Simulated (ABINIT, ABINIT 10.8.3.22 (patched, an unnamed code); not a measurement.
# NaHO (R3m): one start, several treatments of the self-energy

Wanted: the gap of NaHO (R3m) under several approximations, with cost.

Method: LDA and many-body steps on it, plane waves, in ABINIT 10.8.3.22 (patched build).

Report form: the programs' logs are mostly left out.

**1. The structure**

Symmetry: R3m, No. 160, trigonal system. The conventional cell has a = 3.811 Å, b = 3.811 Å, c = 7.622 Å, α = 90.00°, β = 90.00°, γ = 120.00°. Nearest to Na lie 3 H at 2.26 Å and 6 O at 2.44 to 2.65 Å. H has 1 O at 0.97 Å and 3 Na at 2.26 Å nearest. Nearest to O lie 1 H at 0.97 Å and 6 Na at 2.44 to 2.65 Å. Farther neighbours and most contacts between anions are not listed.

The cell and positions are those that the Materials Project relaxed with its own functionals (PBE, PBE+U or r2SCAN), kept fixed.

**2. Empty states on the mesh, 4×4×4 mesh, 63 bands**

This step: ABINIT 10.8.3.22 (patched build); DFT, LDA, plane waves, norm-conserving pseudopotentials.

The sums over transitions need many empty states on a uniform mesh; this step solves for them.

Contents of run.abi:

```
acell 3*1.0 Angstrom
rprim 
  1.905653384186 1.100229494321 2.540512334809
  -1.905653384186 1.100229494321 2.540512334809
  -0.000000000000 -2.200458988704 2.540512334782
ntypat 3
znucl 11 1 8
natom 3
typat 1 2 3
xred 
  0.014030000000 0.014030000000 0.014030000000
  0.613306000000 0.613306000000 0.613306000000
  0.485869000000 0.485869000000 0.485869000000
pp_dirpath "pseudos"
pseudos "Na.upf, H.upf, O.upf"
ecut 38
ngkpt 4 4 4
nshiftk 1
shiftk 0 0 0
kptopt 1
chksymbreak 0
iscf -2
irdden 1
istwfk *1
nband 63
nbdbuf 4
tolwfr 1e-09
nstep 60
prtvol 0
indata_prefix "in"
outdata_prefix "out"
tmpdata_prefix "tmp"
```

Command:

```sh
$ abinit run.abi > log
```

It took 60 s on 1 MPI rank of Arm Neoverse N1, shared host; peak memory 0.09 GiB.

Numbers from this step:

- gap: 3.075 eV
- k of the valence top: 0, 0, 0
- k of the conduction bottom: 0, 0, 0
- least direct gap: 3.075 eV
- k points computed: 13
- lowest point of the top converged band, above the valence top: 72.7023 eV

On this mesh the gap is 3.075 eV.

The density comes from a self-consistent run that is not shown.

**3. Screening, 4×4×4 mesh, 29 bands, screening to 114.3 eV**

The RPA dielectric matrix is built and inverted for each q.

This step: RPA screening on LDA, plane waves, norm-conserving pseudopotentials.

run.abi, as its differences from that of step 2:

```diff
@@ -21,10 +21,11 @@
 chksymbreak 0
-iscf -2
-irdden 1
 istwfk *1
-nband 63
-nbdbuf 4
-tolwfr 1e-09
-nstep 60
-prtvol 0
+occopt 1
+irdwfk 1
+optdriver 3
+nband 29
+ecuteps 4.2
+inclvkb 2
+awtr 1
+symchi 1
 indata_prefix "in"
```

Command:

```sh
$ abinit run.abi > log
```

Run time: 32 s. Hardware: 1 MPI rank; peak memory 0.16 GiB.

This step gave:

| Item | Value |
| --- | --- |
| ε∞ with local fields, on this mesh, along the program's q direction | 2.365 |
| the same without local fields | 2.577 |
| plasma frequency | 26.27 eV |
| plane waves in the screening matrix | 89 |

Local fields lower ε∞ by 8 %. On a Γ-centred mesh this coarse the value itself is usually too large, while a short band sum pulls it down.

**4. G0W0, Godby-Needs plasmon pole**

The self-energy is evaluated for the states that the input lists, and the levels follow from it, in one-shot runs by the linearised quasiparticle equation.

This step: G0W0 on LDA, plane waves, norm-conserving pseudopotentials.

run.abi, as its differences from that of step 3:

```diff
@@ -24,8 +24,15 @@
 irdwfk 1
-optdriver 3
+optdriver 4
 nband 29
+gwcalctyp 0
+ecutsigx 38
+symsigma 1
+nkptgw 1
+kptgw 
+  0.0000000000 0.0000000000 0.0000000000
+bdgw 
+  7 11
 ecuteps 4.2
-inclvkb 2
-awtr 1
-symchi 1
+irdscr 1
+ppmodel 1
 indata_prefix "in"
```

Command:

```sh
$ abinit run.abi > log
```

It took 5.2 s on 1 MPI rank; peak memory 0.16 GiB.

Numbers from this step:

```yaml
g0w0_gap_on_the_points_computed: 5.98 eV
starting_gap_on_the_mesh: 3.075 eV
k_of_the_valence_top: 0, 0, 0
k_of_the_conduction_bottom: 0, 0, 0
z_at_the_valence_top: 0.788
z_at_the_conduction_bottom: 0.864
least_direct_g0w0_gap_on_the_computed_points: 5.98 eV
```

The gap on the mesh goes from 3.07 eV to 5.98 eV, a correction of +2.91 eV.

**5. G0W0, Hybertsen-Louie plasmon pole**

run.abi, as its differences from that of step 4:

```diff
@@ -36,3 +36,3 @@
 irdscr 1
-ppmodel 1
+ppmodel 2
 indata_prefix "in"
```

Command:

```sh
$ abinit run.abi > log
```

It took 5.6 s on 1 MPI rank; peak memory 0.16 GiB.

Numbers from this step:

```yaml
g0w0_gap_on_the_points_computed: 6.697 eV
starting_gap_on_the_mesh: 3.075 eV
k_of_the_valence_top: 0, 0, 0
k_of_the_conduction_bottom: 0, 0, 0
z_at_the_valence_top: 0.892
z_at_the_conduction_bottom: 0.915
least_direct_g0w0_gap_on_the_computed_points: 6.697 eV
```

Against G0W0 in ABINIT (4×4×4 mesh, 29 bands, screening to 114.3 eV, Godby-Needs plasmon pole), the gap moves by +0.717 eV.

**6. G0W0, Engel-Farid plasmon pole**

run.abi, as its differences from that of step 5:

```diff
@@ -36,3 +36,3 @@
 irdscr 1
-ppmodel 2
+ppmodel 4
 indata_prefix "in"
```

Command:

```sh
$ abinit run.abi > log
```

The job ended after 4.3 s (1 MPI rank; peak memory 0.16 GiB).

Numbers from this step:

```yaml
g0w0_gap_on_the_points_computed: 5.963 eV
starting_gap_on_the_mesh: 3.075 eV
k_of_the_valence_top: 0, 0, 0
k_of_the_conduction_bottom: 0, 0, 0
least_direct_g0w0_gap_on_the_computed_points: 5.963 eV
```

Against G0W0 in ABINIT (4×4×4 mesh, 29 bands, screening to 114.3 eV, Godby-Needs plasmon pole), the gap moves by −0.017 eV.

**7. One-shot COHSEX**

This step: one-shot COHSEX on LDA, plane waves, norm-conserving pseudopotentials.

run.abi, as its differences from that of step 6:

```diff
@@ -26,3 +26,3 @@
 nband 29
-gwcalctyp 0
+gwcalctyp 7
 ecutsigx 38
@@ -36,3 +36,2 @@
 irdscr 1
-ppmodel 4
 indata_prefix "in"
```

Command:

```sh
$ abinit run.abi > log
```

Run time: 3.7 s. Hardware: 1 MPI rank; peak memory 0.16 GiB.

This step gave:

| Item | Value |
| --- | --- |
| quasiparticle gap on the points computed | 7.618 eV |
| starting gap on the mesh | 3.075 eV |
| k of the valence top | 0, 0, 0 |
| k of the conduction bottom | 0, 0, 0 |
| least direct quasiparticle gap on the computed points | 7.618 eV |

Against G0W0 in ABINIT (4×4×4 mesh, 29 bands, screening to 114.3 eV, Godby-Needs plasmon pole), the gap moves by +1.638 eV.

**8. One-shot Hartree-Fock**

This step: one-shot Hartree-Fock on LDA, plane waves, norm-conserving pseudopotentials.

run.abi, as its differences from that of step 7:

```diff
@@ -25,4 +25,4 @@
 optdriver 4
-nband 29
-gwcalctyp 7
+nband 12
+gwcalctyp 5
 ecutsigx 38
@@ -34,4 +34,4 @@
   7 11
-ecuteps 4.2
-irdscr 1
+ixc_sigma 40
+fftgw 31
 indata_prefix "in"
```

Command:

```sh
$ abinit run.abi > log
```

Run time: 3.5 s. Hardware: 1 MPI rank; peak memory 0.15 GiB.

Numbers from this step:

```yaml
quasiparticle_gap_on_the_points_computed: 13.57 eV
starting_gap_on_the_mesh: 3.075 eV
k_of_the_valence_top: 0, 0, 0
k_of_the_conduction_bottom: 0, 0, 0
least_direct_quasiparticle_gap_on_the_computed_points: 13.57 eV
```

Against G0W0 in ABINIT (4×4×4 mesh, 29 bands, screening to 114.3 eV, Godby-Needs plasmon pole), the gap moves by +7.591 eV.

**9. Screening, 4×4×4 mesh, 29 bands, screening to 114.3 eV**

This step: RPA screening on LDA, plane waves, norm-conserving pseudopotentials.

run.abi, as its differences from that of step 8:

```diff
@@ -24,14 +24,14 @@
 irdwfk 1
-optdriver 4
-nband 12
-gwcalctyp 5
-ecutsigx 38
-symsigma 1
-nkptgw 1
-kptgw 
-  0.0000000000 0.0000000000 0.0000000000
-bdgw 
-  7 11
-ixc_sigma 40
-fftgw 31
+optdriver 3
+nband 29
+ecuteps 4.2
+inclvkb 2
+awtr 1
+symchi 1
+gwcalctyp 2
+nfreqre 16
+freqremax 40 eV
+nfreqim 8
+spmeth 1
+nomegasf 120
 indata_prefix "in"
```

Command:

```sh
$ abinit run.abi > log
```

Elapsed: 36 s, on 1 MPI rank; peak memory 0.17 GiB.

This step gave:

| Quantity | Value |
| --- | --- |
| ε∞ with local fields, on this mesh, along the program's q direction | 2.368 |
| the same without local fields | 2.582 |
| plasma frequency | 26.27 eV |
| plane waves in the screening matrix | 89 |

**10. G0W0, contour deformation**

This step: G0W0 on LDA, plane waves, norm-conserving pseudopotentials.

run.abi, as its differences from that of step 9:

```diff
@@ -24,14 +24,14 @@
 irdwfk 1
-optdriver 3
+optdriver 4
 nband 29
+gwcalctyp 2
+ecutsigx 38
+symsigma 1
+nkptgw 1
+kptgw 
+  0.0000000000 0.0000000000 0.0000000000
+bdgw 
+  7 11
 ecuteps 4.2
-inclvkb 2
-awtr 1
-symchi 1
-gwcalctyp 2
-nfreqre 16
-freqremax 40 eV
-nfreqim 8
-spmeth 1
-nomegasf 120
+irdscr 1
 indata_prefix "in"
```

Command:

```sh
$ abinit run.abi > log
```

It took 4.7 s on 1 MPI rank; peak memory 0.2 GiB.

This step gave:

| Item | Value |
| --- | --- |
| G0W0 gap on the points computed | 5.923 eV |
| starting gap on the mesh | 3.075 eV |
| k of the valence top | 0, 0, 0 |
| k of the conduction bottom | 0, 0, 0 |
| least direct G0W0 gap on the computed points | 5.923 eV |

Against G0W0 in ABINIT (4×4×4 mesh, 29 bands, screening to 114.3 eV, Godby-Needs plasmon pole), the gap moves by −0.057 eV.

**11. Side by side**

Times are wall times on 1 MPI rank of Arm Neoverse N1, shared host, good to a factor of about two. A run's time includes the screening step that it read.

```tsv
run	mesh	bands	screening cutoff (eV)	DFT gap (eV)	gap on the mesh (eV)	direct (eV)	ε∞ used	time
G0W0, Godby-Needs plasmon pole	4×4×4	29	114.3	3.075	5.980	5.980	2.36	37 s
G0W0, Hybertsen-Louie plasmon pole	4×4×4	29	114.3	3.075	6.697	6.697	2.36	37 s
G0W0, Engel-Farid plasmon pole	4×4×4	29	114.3	3.075	5.963	5.963	2.36	36 s
one-shot COHSEX	4×4×4	29	114.3	3.075	7.618	7.618	2.36	35 s
one-shot Hartree-Fock	4×4×4	-	-	3.075	13.571	13.571	-	3.5 s
G0W0, contour deformation	4×4×4	29	114.3	3.075	5.923	5.923	2.37	41 s
```

**12. Summary of results**

| Property | Result |
| --- | --- |
| G0W0, Godby-Needs plasmon pole | 5.980 eV |
| G0W0, Hybertsen-Louie plasmon pole | 6.697 eV |
| G0W0, Engel-Farid plasmon pole | 5.963 eV |
| one-shot COHSEX | 7.618 eV |
| one-shot Hartree-Fock | 13.571 eV |
| G0W0, contour deformation | 5.923 eV |
| known limits | not at the basis limit; coarse k mesh |

G0W0, Hybertsen-Louie plasmon pole: +0.717 eV against G0W0, Godby-Needs plasmon pole. G0W0, Engel-Farid plasmon pole: −0.017 eV against G0W0, Godby-Needs plasmon pole. One-shot COHSEX: +1.638 eV against G0W0, Godby-Needs plasmon pole. One-shot Hartree-Fock: +7.591 eV against G0W0, Godby-Needs plasmon pole. G0W0, contour deformation: −0.057 eV against G0W0, Godby-Needs plasmon pole. Bare exchange alone opens the gap to 13.57 eV; against G0W0, correlation takes back 7.59 eV. Static COHSEX lies above G0W0: it lacks the factor Z and overstates the Coulomb hole of the filled states. Bands and cutoff are finite, so the gap is not at the basis limit. The miss can reach some tenths of an eV and take either sign; the mesh is an error of its own. In the G0W0 runs levels were corrected at 1 k point alone, so a gap called «on the mesh» is the least over those, and an edge elsewhere would be missed. The 4×4×4 mesh is coarse for this cell, which bears on the long-range parts of exchange and screening.

[Paths, hosts, dates, memory and timing lines, banners, echoed tables and standing remarks are left out of the program output.]

[Logs are printed without paths, hosts, clocks, repeated set-up lines and the standing remarks that a program may print on its own settings, such as how far it seeks lower states.]

[Runs of the session that timed out or met a known fault of the program may be left out.]

[Hosts, paths, dates, database ids (printed as entryN), source tags and the programs' standing remarks are cut or masked in the printed files.]

[G0W0 gaps are taken among the corrected bands and points alone; a level outside them can change the order at an edge.]

[Where the unnamed code stands beside ABINIT at settings called matched, ABINIT's density can come from a denser mesh and the files from another edition; pairs whose starting gaps differed by over 0.03 eV were left out, so agreement reads better than it is.]
